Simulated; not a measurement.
# The hydrogen interstitial H_i (antibonding, by C) in SiC (F-43m) at charge +1

Aim: the structure, spin and electronic states of H_i (antibonding, by C) in SiC (F-43m) with charge +1. The model is a cell of 54 host atoms with 1 H put in.

Method: plane-wave PAW DFT, r2SCAN; relaxation and single points of a defect supercell at fixed charge in a uniform background.

**1. Set-up**

The cell holds 55 atoms: 27 Si, 27 C and 1 H. Its edges and angles: a = 9.242 Å, b = 9.242 Å, c = 9.242 Å, α = 60.0°, β = 60.0°, γ = 60.0°. It derives from SiC (space group F-43m). Nearest the centre at fractional (0.465, 0.465, 0.271): H55 at 0.00 Å, C28 at 1.10 Å, Si33 at 1.84 Å, Si45 at 1.84 Å, Si27 at 1.84 Å, C44 at 2.27 Å, C32 at 2.27 Å, C26 at 2.27 Å. The cell carries charge +1.

As a file:

```xyz
55
Lattice="0.0000 6.5349 6.5349 6.5349 0.0000 6.5349 6.5349 6.5349 0.0000" Properties=species:S:1:pos:R:3 pbc="T T T"
Si    0.0000    0.0000    0.0000
C     1.0891    1.0891    1.0891
Si    2.1783    2.1783    0.0000
C     3.2674    3.2674    1.0891
Si    4.3566    4.3566    0.0000
C     5.4457    5.4457    1.0891
Si    2.1783    0.0000    2.1783
C     3.2674    1.0891    3.2674
Si    4.3566    2.1783    2.1783
C     5.4457    3.2674    3.2674
Si    6.5349    4.3566    2.1783
C     7.6240    5.4457    3.2674
Si    4.3566    0.0000    4.3566
C     5.4457    1.0891    5.4457
Si    6.5349    2.1783    4.3566
C     7.6240    3.2674    5.4457
Si    8.7132    4.3566    4.3566
C     9.8023    5.4457    5.4457
Si    0.0000    2.1783    2.1783
C     1.0891    3.2674    3.2674
Si    2.1783    4.3566    2.1783
C     3.2674    5.4457    3.2674
Si    4.3566    6.5349    2.1783
C     5.4457    7.6240    3.2674
Si    2.1783    2.1783    4.3566
C     3.2674    3.2674    5.4457
Si    4.3566    4.3566    4.3566
C     5.4457    5.4457    5.4457
Si    6.5349    6.5349    4.3566
C     7.6240    7.6240    5.4457
Si    4.3566    2.1783    6.5349
C     5.4457    3.2674    7.6240
Si    6.5349    4.3566    6.5349
C     7.6240    5.4457    7.6240
Si    8.7132    6.5349    6.5349
C     9.8023    7.6240    7.6240
Si    0.0000    4.3566    4.3566
C     1.0891    5.4457    5.4457
Si    2.1783    6.5349    4.3566
C     3.2674    7.6240    5.4457
Si    4.3566    8.7132    4.3566
C     5.4457    9.8023    5.4457
Si    2.1783    4.3566    6.5349
C     3.2674    5.4457    7.6240
Si    4.3566    6.5349    6.5349
C     5.4457    7.6240    7.6240
Si    6.5349    8.7132    6.5349
C     7.6240    9.8023    7.6240
Si    4.3566    4.3566    8.7132
C     5.4457    5.4457    9.8023
Si    6.5349    6.5349    8.7132
C     7.6240    7.6240    9.8023
Si    8.7132    8.7132    8.7132
C     9.8023    9.8023    9.8023
H     4.8107    4.8107    6.0808
```

Known beforehand: the electronic dielectric constant, 7.06, and the static one, 10.43, computed on the host (DFPT, PBEsol, on the r2SCAN cell), and a cell off the functional's own equilibrium shifts the ionic part.

The cell's shortest repeat is 9.2 Å.

**2. Relaxing the atoms, r2SCAN**

Random displacements of about 0.05 Å break the site symmetry at the start, so that the relaxation can reach a distorted minimum if there is one. Forces are taken on a 2×2×2 shifted mesh. The cell holds 1 electron fewer than the neutral one, with a uniform background that keeps it neutral on the whole.

Contents of qp1.relax/input.yaml:

```yaml
crystal:
  lattice:
    - [0.0, 2.17829624, 2.17829624]
    - [2.17829624, 0.0, 2.17829624]
    - [2.17829624, 2.17829624, 0.0]
  atoms:
    - { symbol: Si, position: [0.0, 0.0, 0.0] }
    - { symbol: C, position: [0.25, 0.25, 0.25] }
  supercell: [3, 3, 3]
  defects:
    - { interstitial: { symbol: H, position: [0.465256, 0.465256, 0.2709] } }
total_charge: 1
basis:
  ecutwfc: 500
  xc_grid: 2
hamiltonian:
  xc: r2scan
  pseudopotentials: { kind: paw, paw: { folder: soft_1 } }
kpoints:
  mp_grid: { grid: [2, 2, 2], shift: [0.5, 0.5, 0.5] }
scf:
  occupations: { method: fixed }
  max_iter: 60
output:
  forces: true
  charged_corrections: { epsilon: 7.06, static_epsilon: 10.43 }
relax:
  f_tol: 0.02
  max_steps: 80
  random_displacement: { amplitude: 0.05, seed: 9822 }
checkpoint:
  write: "../qp1.relax.run"
  compress: false
  write_wavefunctions: true
  write_every: 100000
```

On the command line:

```console
$ dft run input.yaml --threads 4 --pin off --max-ram 7536MiB --backend cpu --events-out ev --progress --plain --runs-dir out
```

Numbers of over 12 decimals in the logs are rounded to 6 here.

Output:

```text
[... repeated set-up lines and file paths are left out, and long positions are rounded to six places ...]
Engine: dft, aarch64-unknown-linux-gnu
Pseudopotentials: kind: paw
Pseudopotential: Si, paw, valence charge 4, recommended cutoff 500 eV (meta_gga), soft_1/Si.paw
Pseudopotential: C, paw, valence charge 4, recommended cutoff 500 eV (meta_gga), soft_1/C.paw
Pseudopotential: H, paw, valence charge 1, recommended cutoff 500 eV (meta_gga), soft_1/H.paw
Functional definition: r2SCAN
  parameter k0 = 0.174
  parameter k1 = 0.065
  parameter a1 = 4.9479
  exchange = r2scan_x(k0 = k0, k1 = k1, a1 = a1)
  correlation = r2scan_c
Crystal: 55 atoms, lattice volume = 558.142 Å³
Basis set: ecut = 500 eV, 14163 PW (Γ), exchange–correlation on 144×144×144 points (8 copies of the dense FFT grid, shifted against one another)
Bands: 163, of which v1, the nominal top of the filled ones, is band 108 counted from 1 (107 counted from 0)
Symmetry: 1 space group operations
k-points: 4 of 8 (time reversal used)
Non-local potential: Si, projectors of the file, l = 0: 2, l = 1: 2, l = 2: 1
Non-local potential: C, projectors of the file, l = 0: 2, l = 1: 2, l = 2: 1
Non-local potential: H, projectors of the file, l = 0: 2, l = 1: 1
PAW form: soft (Blöchl's): semilocal exchange-correlation on the pseudo side does not see the compensation charge
PAW frozen core: Si, regenerated for the run's functional (the file was generated under x = pbe(κ = 0.804, μ = 0.219515), c = pbe(β = 0.066725))
PAW frozen core: C, regenerated for the run's functional (the file was generated under x = pbe(κ = 0.804, μ = 0.219515), c = pbe(β = 0.066725))
PAW one-centre angular grid: Si, 302 points (default); XC on 160 Gauss nodes
PAW one-centre angular grid: C, 302 points (default); XC on 219 of its mesh's 2255 points in the sphere
PAW one-centre angular grid: H, 302 points (default); XC on 160 Gauss nodes
Initial density: superposition of atomic densities (chi_scale 0.1, normalization cell, long waves kept (reshape's long-wave potential 0.01 eV rms))
Initial wavefunctions: pseudopotential atomic-orbital guess
Functional: x = r2scan, c = r2scan; τ floored in thin density (d = 2e-4 eV/Å³)
SCF iter   1: F=—  HF=-24119.804225 eV  |F-HF|=—  |Δ(HF+E_count)|=         —  Δρ=1.36e-1  dr2=1.29e2  dr2_τ=1.43e1  ethr=3.10e-3  ⟨swp⟩=5.0  Hψ=2284  notcnv=0  defer=207
preconditioner: auto → Resta (q_TF=auto, 2.329 Å⁻¹)  ε∞=3.8  [insulator: Δε(μ)=3.704 eV  Ē_g=13.684 eV  n_scr=112 (ndim 8)  ℏωp=23.1 eV  f_vac=0.000  ε∞_Penn≈3.8]
SCF iter   2: F=—  HF=-24087.113319 eV  |F-HF|=—  |Δ(HF+E_count)|=    3.27e1  Δρ=5.01e-2  dr2=1.34e1  dr2_τ=1.46e0  ethr=3.10e-3  ⟨swp⟩=3.0  Hψ=1484  notcnv=0  defer=202
SCF iter   3: F=—  HF=-24087.778843 eV  |F-HF|=—  |Δ(HF+E_count)|=   6.66e-1  Δρ=1.91e-2  dr2=1.33e0  dr2_τ=4.47e-2  ethr=3.10e-3  ⟨swp⟩=2.0  Hψ=975  notcnv=0  defer=206
SCF iter   4: F=—  HF=-24088.037726 eV  |F-HF|=—  |Δ(HF+E_count)|=   2.59e-1  Δρ=1.67e-3  dr2=1.02e-2  dr2_τ=1.57e-3  ethr=6.18e-4  ⟨swp⟩=3.0  Hψ=902  notcnv=0  defer=208
SCF iter   5: F=—  HF=-24088.039756 eV  |F-HF|=—  |Δ(HF+E_count)|=   2.03e-3  Δρ=4.49e-4  dr2=1.09e-3  dr2_τ=1.32e-4  ethr=4.74e-6  ⟨swp⟩=2.2  Hψ=886  notcnv=0  defer=212
SCF iter   6: F=—  HF=-24088.039698 eV  |F-HF|=—  |Δ(HF+E_count)|=   5.89e-5  Δρ=1.22e-4  dr2=9.18e-5  dr2_τ=1.18e-5  ethr=5.04e-7  ⟨swp⟩=2.0  Hψ=1084  notcnv=0  defer=212
SCF iter   7: F=-24088.039702 eV  HF=-24088.039701 eV  |F-HF|=8.35e-7  |Δ(HF+E_count)|=   3.35e-6  Δρ=2.75e-5  dr2=3.35e-6  dr2_τ=1.80e-7  ethr=4.63e-9  ⟨swp⟩=5.0  Hψ=2288  notcnv=0
SCF 1 converged in 7 iterations: F = -24088.039702 eV  dr2 = 3.35e-6
  greatest PAW one-centre occupation: 0.677 electrons in one spin orbital (limit 2), on the C atom at site 27 (counted from 0), in its partial waves of l = 0
relax step   1: F+E_penalty+E_count = -24088.03970171 eV  Δ(F+E_penalty+E_count) = +0.000e0 eV  max|allowed force component| = 3.582e0 eV/Å  Δτ_max = 0.0000 Å  (7 SCF iters, dr2 threshold 1.00e-5 eV, accepted)
[... the SCF cycles and remarks between the steps are left out from here to the last step ...]
relax step   2: F+E_penalty+E_count = -24089.92387814 eV  Δ(F+E_penalty+E_count) = -1.884e0 eV  max|allowed force component| = 1.434e0 eV/Å  Δτ_max = 0.0902 Å  (6 SCF iters, dr2 threshold 1.00e-4 eV, accepted)
relax step   3: F+E_penalty+E_count = -24090.41583593 eV  Δ(F+E_penalty+E_count) = -4.920e-1 eV  max|allowed force component| = 4.122e-1 eV/Å  Δτ_max = 0.0675 Å  (5 SCF iters, dr2 threshold 1.00e-4 eV, accepted)
relax step   4: F+E_penalty+E_count = -24090.42372567 eV  Δ(F+E_penalty+E_count) = -7.890e-3 eV  max|allowed force component| = 7.196e-2 eV/Å  Δτ_max = 0.0145 Å  (4 SCF iters, dr2 threshold 1.40e-5 eV, accepted)
relax step   5: F+E_penalty+E_count = -24090.42390122 eV  Δ(F+E_penalty+E_count) = -1.756e-4 eV  max|allowed force component| = 1.412e-2 eV/Å  Δτ_max = 0.0022 Å  (4 SCF iters, accepted)
relax step   6: F+E_penalty+E_count = -24090.42392275 eV  Δ(F+E_penalty+E_count) = -2.153e-5 eV  max|allowed force component| = 8.758e-3 eV/Å  Δτ_max = 0.0011 Å  (3 SCF iters, accepted)
relax step   7: F+E_penalty+E_count = -24090.42394938 eV  Δ(F+E_penalty+E_count) = -2.664e-5 eV  max|allowed force component| = 1.447e-2 eV/Å  Δτ_max = 0.0027 Å  (3 SCF iters, accepted)
relax step   8: F+E_penalty+E_count = -24090.42400388 eV  Δ(F+E_penalty+E_count) = -5.450e-5 eV  max|allowed force component| = 2.295e-2 eV/Å  Δτ_max = 0.0068 Å  (4 SCF iters, accepted)
relax step   9: F+E_penalty+E_count = -24090.42427994 eV  Δ(F+E_penalty+E_count) = -2.761e-4 eV  max|allowed force component| = 6.865e-2 eV/Å  Δτ_max = 0.0554 Å  (5 SCF iters, dr2 threshold 5.27e-7 eV, accepted)
relax step  10: F+E_penalty+E_count = -24090.42463850 eV  Δ(F+E_penalty+E_count) = -3.586e-4 eV  max|allowed force component| = 6.577e-2 eV/Å  Δτ_max = 0.0117 Å  (3 SCF iters, dr2 threshold 4.71e-6 eV, accepted)
relax step  11: F+E_penalty+E_count = -24090.42301457 eV  Δ(F+E_penalty+E_count) = +1.624e-3 eV  max|allowed force component| = 3.689e-1 eV/Å  Δτ_max = 0.1378 Å  (5 SCF iters, dr2 threshold 3.97e-6 eV, rejected (line search))
relax step  12: F+E_penalty+E_count = -24090.42757474 eV  Δ(F+E_penalty+E_count) = -2.936e-3 eV  max|allowed force component| = 6.190e-2 eV/Å  Δτ_max = 0.0689 Å  (6 SCF iters, accepted)
relax step  13: F+E_penalty+E_count = -24090.42751764 eV  Δ(F+E_penalty+E_count) = +5.710e-5 eV  max|allowed force component| = 1.768e-1 eV/Å  Δτ_max = 0.0960 Å  (5 SCF iters, dr2 threshold 3.39e-6 eV, rejected (line search))
relax step  14: F+E_penalty+E_count = -24090.42920146 eV  Δ(F+E_penalty+E_count) = -1.627e-3 eV  max|allowed force component| = 2.955e-2 eV/Å  Δτ_max = 0.0480 Å  (5 SCF iters, accepted)
SCF iter   1: F=—  HF=-24090.429810 eV  |F-HF|=—  |Δ(HF+E_count)|=         —  Δρ=6.78e-4  dr2=1.92e-3  dr2_τ=6.65e-4  ethr=6.28e-6  ⟨swp⟩=5.5  Hψ=1510  notcnv=0  defer=212
SCF iter   2: F=—  HF=-24090.429828 eV  |F-HF|=—  |Δ(HF+E_count)|=   1.79e-5  Δρ=3.65e-4  dr2=4.66e-4  dr2_τ=1.19e-5  ethr=8.90e-7  ⟨swp⟩=2.0  Hψ=779  notcnv=0  defer=211
SCF iter   3: F=—  HF=-24090.429837 eV  |F-HF|=—  |Δ(HF+E_count)|=   9.28e-6  Δρ=4.78e-5  dr2=7.96e-6  dr2_τ=1.16e-6  ethr=2.16e-7  ⟨swp⟩=2.0  Hψ=885  notcnv=0  defer=205
SCF iter   4: F=—  HF=-24090.429602 eV  |F-HF|=—  |Δ(HF+E_count)|=   2.36e-4  Δρ=1.26e-5  dr2=6.21e-7  dr2_τ=8.78e-8  ethr=3.69e-9  ⟨swp⟩=2.0  Hψ=890  notcnv=0  defer=195
SCF iter   5: F=-24090.429602 eV  HF=-24090.429602 eV  |F-HF|=8.93e-9  |Δ(HF+E_count)|=   1.93e-7  Δρ=2.45e-6  dr2=2.66e-8  dr2_τ=2.82e-9  ethr=4.63e-11  ⟨swp⟩=5.0  Hψ=2284  notcnv=0
SCF 15 converged in 5 iterations: F = -24090.429602 eV  dr2 = 2.66e-8
relax step  15: F+E_penalty+E_count = -24090.42960172 eV  Δ(F+E_penalty+E_count) = -4.003e-4 eV  max|allowed force component| = 3.772e-3 eV/Å  Δτ_max = 0.0269 Å  (5 SCF iters, accepted)
NSCF: frozen V_eff on 4 k-points
the band table was solved once a step of the walk had ended and its energy, with any forces and stress, was formed, with the checks that follow a solve (3735 applications of the Hamiltonian). They found nothing against the state; [...]
iter 1 solved again at ethr=1.23e-11 eV; its pass at ethr=3.10e-3 eV (dr2=2.66e-8 eV) is discarded
SCF iter   1: F=—  HF=-24090.429602 eV  |F-HF|=—  |Δ(HF+E_count)|=         —  Δρ=2.45e-6  dr2=2.66e-8  dr2_τ=2.82e-9  ethr=1.23e-11  ⟨swp⟩=1.0  Hψ=1820  notcnv=0
SCF iter   2: F=-24090.429602 eV  HF=-24090.429602 eV  |F-HF|=6.16e-9  |Δ(HF+E_count)|=   8.40e-9  Δρ=1.40e-6  dr2=8.03e-9  dr2_τ=3.14e-10  ethr=1.23e-11  ⟨swp⟩=3.0  Hψ=1532  notcnv=0
SCF 16 converged in 2 iterations: F = -24090.429602 eV  dr2 = 8.03e-9
NSCF: frozen V_eff on 4 k-points
the band table was solved once a step of the walk had ended and its energy, with any forces and stress, was formed, with the checks that follow a solve (2450 applications of the Hamiltonian). They found nothing against the state; [...]
SCF converged after 2 iterations
Free energy (F): -24090.429602 eV
Harris-Foulkes:  -24090.429602 eV  (|F-HF|=6.16e-9)
Internal energy: -24090.429602 eV  (E = F + TS)
E sigma→0 (E₀):  -24090.429602 eV
Fermi energy:    9.295088 eV
--- Per-component energies (eV) ---
  E_band       = 685.588306
  E_kinetic    = 3614.569213
  E_local      = -2572.679100  (includes V_loc(G=0)·N_el)
  E_nonlocal   = 1184.732880
  E_hartree    = 872.899744
  E_xc         = -2739.034151
  E_vxc        = -3181.138914  (∫ρ·V_xc dr)
  E_paw        = -16737.950190  (= ΣΔE_a)
  E_vpaw       = -253.605528  (= ΣTr[D̂ρ^β])
  E_aug_tail   = 0.000317  (compensation charges beyond the density's cutoff)
  E_vtau       = 147.909960  (kinetic-family band-sum trace: ∫τ·v_τ [+ j·A + Jᵃ·Aᵃ] dr)
  E_ewald      = -7710.235726
  E_core_change = -2.732589  (= ΣΔE_core)
  E_smearing   = -0.000000  (= −TS)
  E_closure    = 0.000000  (closes the sum)
  E_deformation_potential = 18.133696  (in the stress; not in F)
  Σ components = -24090.429602   (vs F -24090.429602, Δ=0.00e0)
--- Forces (eV/Å), atoms counted from 1 ---
  atom   1  Si    -0.00023870    -0.00050021     0.00008829
  atom   2  C      0.00013292     0.00026512    -0.00037266
  [... 23 atoms left out ...]
  atom  26  C     -0.00101529    -0.00075826    -0.00113556
  atom  27  Si     0.00005278     0.00126460     0.00024047
  atom  28  C      0.00151069    -0.00115983     0.00156745
  [... 2 atoms left out ...]
  atom  31  Si    -0.00038847    -0.00052628     0.00107677
  atom  32  C     -0.00036329     0.00117971    -0.00128716
  atom  33  Si     0.00097135     0.00332983     0.00130993
  [... 10 atoms left out ...]
  atom  44  C      0.00026538     0.00000996    -0.00029512
  atom  45  Si     0.00279507     0.00016962     0.00062978
  [... 3 atoms left out ...]
  atom  49  Si    -0.00022086    -0.00082279     0.00010191
  [... 5 atoms left out ...]
  atom  55  H     -0.00039200     0.00027990    -0.00377732
  max |Σ_I F_I| component: 1.85e-3 eV/Å
--- Charged-cell corrections in eV (Makov–Payne, q = +1.000 e, ε = 10.430) ---
  F (periodic)     = -24090.429602  (uncorrected; the corrections below are reported, never added to it)
  E_corr1          = +0.242156  (monopole, q²α_M/2εL)
  F Makov-Payne    = -24090.187446  (F + E_corr1; no measured alignment; for a localised charge, not one spread in a band: unchecked)
  no potential alignment in this run, which stands beside a crystal: run the host's input off dft write-host-input, and read the two finished runs by dft place-levels (neither reads a slab, a wire or a sheet, whose cell leaves a vacuum)
--- Band table (eV) ---
  k-point 0: bands = ["-6.8716", "-5.9110", "-5.3325", "-4.8677", [... 155 left out ...] "17.9034", "18.3084", "18.4102", "18.4181"]
  k-point 1: bands = ["-6.6472", "-6.0320", "-5.7063", "-5.3305", [... 155 left out ...] "17.9744", "18.0436", "18.0507", "18.2875"]
  [... further k-points left out ...]
--- Relaxed structure (15 steps of the walk, 13 accepted, 0 SCFs on fresh bases) ---
  F+E_penalty+E_count = -24090.42960172 eV   max|allowed force component| = 3.772e-3 eV/Å
  atoms:
    - { symbol: Si, position: [-0.000409, -5.593611286655291e-5, 0.000524] }
    - { symbol: C, position: [0.083322, 0.083793, 0.082998] }
    [... 23 atoms left out ...]
    - { symbol: C, position: [0.415492, 0.415686, 0.084770] }
    - { symbol: Si, position: [0.324953, 0.323211, 0.334313] }
    - { symbol: C, position: [0.421853, 0.420426, 0.409832] }
    [... 2 atoms left out ...]
    - { symbol: Si, position: [0.331316, 0.667718, 0.000648] }
    - { symbol: C, position: [0.415930, 0.750814, 0.084479] }
    - { symbol: Si, position: [0.328467, 0.680171, 0.334038] }
    [... 10 atoms left out ...]
    - { symbol: C, position: [0.750136, 0.416567, 0.084011] }
    - { symbol: Si, position: [0.677808, 0.329141, 0.333195] }
    [... 3 atoms left out ...]
    - { symbol: Si, position: [0.667097, 0.667476, 0.000556] }
    [... 5 atoms left out ...]
    - { symbol: H, position: [0.443301, 0.466171, 0.266627] }
```

Run time: 3.6 min. Hardware: 4 threads of Arm Neoverse V2, shared host; peak memory 2.7 GiB; 14 min of CPU time.

Step by step:

```
step  energy less that of the first step (eV)  largest force component (eV/Å)
   1                                   0.0000                          3.5820
   2                                  -1.8842                          1.4336
   3                                  -2.3761                          0.4122
   4                                  -2.3840                          0.0720
   5                                  -2.3842                          0.0141
   6                                  -2.3842                          0.0088
   7                                  -2.3842                          0.0145
   8                                  -2.3843                          0.0230
   9                                  -2.3846                          0.0687
  10                                  -2.3849                          0.0658
  11                                  -2.3833                          0.3689
  12                                  -2.3879                          0.0619
  13                                  -2.3878                          0.1768
  14                                  -2.3895                          0.0296
  15                                  -2.3899                          0.0038
```

Relaxation steps 11, 13 were tried and not accepted.

The atoms that moved most (Å, from the sites as typed, ahead of the random displacement, the mean shift of all atoms taken out):

```
atom      dx      dy      dz  length
 H55  -0.025  -0.169  -0.135   0.218
Si27  -0.062  -0.046  -0.118   0.142
Si33   0.090  -0.025   0.059   0.111
Si45  -0.031   0.074   0.048   0.093
 C28  -0.023  -0.009   0.061   0.066
 C34   0.018   0.017   0.019   0.032
 C30  -0.020  -0.020   0.008   0.029
 C22  -0.010   0.019  -0.013   0.025
```

The largest force component ends at 0.0038 eV/Å, within the tolerance of 0.02 eV/Å. The energy fell by 2.39 eV, counted from the randomly displaced start.

Neighbours of H55 at the end:

```
atom  distance (Å)
 C28         1.110
Si27         1.808
Si33         1.974
 C26         2.108
Si45         2.119
 C32         2.269
 C44         2.406
Si31         2.573
```

(Part 1 of 2 ends here.)

[Logs are printed without paths, hosts, clocks, repeated set-up lines and the standing remarks that a program may print on its own settings, such as how far it seeks lower states.]

[Hosts, paths, dates, database ids (printed as entryN), source tags and the programs' standing remarks are cut or masked in the printed files.]

[A defect's name tells the site on which it was built; relaxed atoms can leave that site.]

[For some hosts the program warned that the k-mesh of the response run may be too coarse for force constants and the static dielectric constant; such warnings are not shown here.]
